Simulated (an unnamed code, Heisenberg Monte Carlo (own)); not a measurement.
**From J_ij to an ordering temperature, by hand: ZrMnF6**

Task: from a short table of exchange couplings for ZrMnF6, derive the molecular field and what follows from it.

Program: the unnamed code. Level of theory: LDA with U = 4 eV on Mn d; plane-wave spin-polarised DFT, collinear, default PAW files, exchange couplings from one run's states. Results are calculated unless marked as measured.

In doubt: couplings from runs with rigid moments are approximate, which bears on exchange couplings and what follows from them.

## (1) Starting point

Symmetry: Fm-3m, No. 225, cubic system. Conventional cell: a = 8.228 Å, b = 8.228 Å, c = 8.228 Å, α = 90.00°, β = 90.00°, γ = 90.00°. Nearest to Zr lie 6 F at 2.02 Å. Mn has 6 F at 2.10 Å nearest. Nearest to F lie 1 Zr at 2.02 Å and 1 Mn at 2.10 Å. Farther neighbours and most contacts between anions are not listed.

## (2) What the run gave

The input, input.yaml:

```yaml
crystal:
  lattice:
    - [0.0, 4.11419773, 4.11419773]
    - [4.11419773, 0.0, 4.11419773]
    - [8.22839546, 8.22839546, 0.0]
  atoms:
    - { symbol: Zr, position: [0.5, 0.5, 0.25] }
    - { symbol: Zr, position: [0.5, 0.5, 0.75] }
    - { symbol: Mn, position: [0.0, 0.0, 0.0], spin: 4.2 }
    - { symbol: Mn, position: [0.0, 0.0, 0.5], spin: -4.2 }
    - { symbol: F, position: [0.74499932, 0.25500068, 0.12750034] }
    - { symbol: F, position: [0.74499932, 0.25500068, 0.62750034] }
    - { symbol: F, position: [0.25500068, 0.74499932, 0.37249966] }
    - { symbol: F, position: [0.25500068, 0.74499932, 0.87249966] }
    - { symbol: F, position: [0.25500068, 0.74499932, 0.12750034] }
    - { symbol: F, position: [0.25500068, 0.74499932, 0.62750034] }
    - { symbol: F, position: [0.74499932, 0.25500068, 0.37249966] }
    - { symbol: F, position: [0.74499932, 0.25500068, 0.87249966] }
    - { symbol: F, position: [0.25500068, 0.25500068, 0.37249966] }
    - { symbol: F, position: [0.25500068, 0.25500068, 0.87249966] }
    - { symbol: F, position: [0.74499932, 0.74499932, 0.12750034] }
    - { symbol: F, position: [0.74499932, 0.74499932, 0.62750034] }
magnetization:
  spin_polarized: true
kpoints:
  mp_grid: { grid: [6, 6, 3] }
  band_path:
    path:
      - [0.0, 0.0, 0.0]
      - [0.0, 0.0, -0.5]
      - [0.3125, 0.625, 0.125]
      - [0.3125, 0.6875, 0.5]
      - [0.5, 0.5, 0.5]
      - [0.0, 0.0, 0.0]
      - [0.34375, 0.6875, 0.6875]
    npoints: 11
hamiltonian:
  xc: lda
  hubbard:
    sites: [{ species: Mn, l: d, u_eff: 4.0, starting_ns: occupation_matrices }]
    projectors: ortho-atomic
scf:
  occupations: { method: fermi_dirac, width: 0.1 }
  lower_state_search: "off"
output:
  write_bands: true
  eigenstates:
    nscf_kmesh: { grid: [6, 6, 3] }
    top_band: c138
    exchange_couplings: { magnetic: [{ species: Mn }] }
checkpoint:
  read: ground.run
```

The run is started by

```
> dft run input.yaml --threads 4 --pin off --max-ram 8192MiB --backend cpu --events-out ev --progress --plain --runs-dir out
```

Numbers of over 12 decimals in the logs are rounded to 6 here.

What it wrote:

```text
[...]
k-point 0 ↑: bands = [... 65 lower, -0.0050, -0.0050, 1.3485, 1.3485, 6.1577, 6.1590, 6.1590, 6.2565, ... 17 higher]
  k-point 1 ↑: bands = [... 65 lower, 0.0086, 0.0086, 1.3555, 1.3555, 6.1278, 6.1599, 6.1599, 6.2928, ... 17 higher]
  k-point 2 ↑: bands = [... 65 lower, 0.0557, 0.0741, 1.3540, 1.3762, 6.1520, 6.1911, 6.2030, 6.3006, ... 17 higher]
  k-point 15 ↓: bands = [... 65 lower, 0.1932, 0.2011, 1.3939, 1.4056, 6.2848, 6.2987, 6.3162, 6.3556, ... 17 higher]
Occupation matrices written to <dir>
[key lines of the parts left out:]
SCF converged after 13 iterations
Magnetization: 0.0000 μB (69.0000 up, 69.0000 down)
Free energy (F): -25377.617266 eV
Fermi energy:    3.777672 eV
```

Run time: 5.6 min. Hardware: 4 threads of Intel Xeon Platinum 8259CL at 2.50GHz (Skylake/Cascade Lake), shared host; peak memory 3.8 GiB.

This run about the antiferromagnetic state, at constrained moments, gave the couplings below. The convention is E = −Σ J_ij e_i·e_j over ordered pairs of unit vectors, so every pair counts twice and J > 0 favours parallel moments. The Mn atoms that carry the moments see the same couplings, so one of them stands for all; s is +1 for neighbours whose moment is parallel in this state and −1 for opposed ones.

```
distance (Å)  neighbours z   s  J (meV)
        5.82             6  +1  -0.0313
        5.82             6  -1  -0.0323
        8.23             6  -1  -0.0795
```

Shells beyond 8.23 Å are left out: from this cut on the running sum stays, over the next shells, within 2.5 % of the sum out to 10.1 Å, so closeness to the program's value is partly built in; the exercise shows the formula.

## (3) Mean-field temperature

Replace the neighbours of one spin by their thermal mean, ⟨e_j⟩ = s_j m ẑ. Since each pair enters the energy twice, the spin feels E = −h e_z with h = 2 J₀ m and J₀ = Σ z s J. A classical unit vector in this field has m = L(h/k_BT), and the Langevin function starts as L(x) ≈ x/3. A solution with m ≠ 0 first appears where 2 J₀/(3 k_BT) = 1.

| distance (Å) | z × s × J | term (meV) | running J₀ (meV) | 2 J₀/3k_B (K) |
| --- | --- | --- | --- | --- |
| 5.82 | 6 × (+1) × (-0.0313) | -0.188 | -0.188 | -1.45 |
| 5.82 | 6 × (-1) × (-0.0323) | 0.194 | 0.00600 | 0.0464 |
| 8.23 | 6 × (-1) × (-0.0795) | 0.477 | 0.483 | 3.74 |

With k_B = 0.08617 meV/K: T = 2 × 0.483 / (3 × 0.08617) = 3.74 K. The program, summing all shells, gives 3.74 K.

## (4) Energies of other orders

The energy of a collinear order is −Σ z s J a spin, with the signs s of that order. Summed by program over every pair out to 10.1 Å, against the free energies of self-consistent runs at a smearing of 0.1 eV (meV a magnetic atom, above «antiferro q=(0,0,1/2) +−»; q in fractions of the reciprocal vectors of the smallest cell):

| typed order | from the couplings | self-consistent | largest moment (μB) |
| --- | --- | --- | --- |
| antiferro q=(0,1/2,1/2) +− | 0.833 | 0.802 | 4.21 |
| ferro + | 1.34 | 1.30 | 4.22 |

## (5) What came out

| Quantity | Value |
| --- | --- |
| J₀ from the table | 0.483 meV |
| mean-field temperature by hand | 3.74 K |
| mean-field temperature of the program | 3.74 K |

The table gives J₀ = 0.483 meV and a mean-field temperature of 3.74 K, 0.0043 % from the program's value. Summed by distance, the neighbours at 8.23 Å support the order most, with 0.477 meV. The negative terms, 1 of 3, work against the order and lower J₀ by 0.188 meV together. The couplings miss the energies of the other orders by up to 4 %; leaving out the last 1 Å of pairs moves the sums by under 0.01 meV. Fluctuations lower the estimate: 2.44 K by Monte Carlo (own code), smoothed heat-capacity peak, against 3.74 K in mean field.

What this leaves open: In sibling runs with other settings (the kind of rotation and the functional; 5 of 5 at rigid moments) the mean-field temperature, where this order stays the lowest by its couplings, runs from 4.21 to 5.01 K. This exercise is set only for crystals whose listed pairs give the program's mean-field value within 4 %, so that agreement is no test of the method. Temperatures are for classical spins of fixed length. The cell is a computed entry of a database, at its computed volume; whether it is the phase that this substance takes at low temperature was not checked, so the results belong to this structure alone. The program's own search for lower states was off in the run that this rests on.

[Logs and program files are shortened in this print: banners, set-up blocks, solver, clock and traceback lines can be left out without a mark of their own.]

[Logs are printed without paths, hosts, clocks, repeated set-up lines and the standing remarks that a program may print on its own settings, such as how far it seeks lower states.]

[Hosts, paths, dates, database ids (printed as entryN), source tags and the programs' standing remarks are cut or masked in the printed files.]

[Where a cell is said to come from a database of computed structures, the database is the Materials Project.]
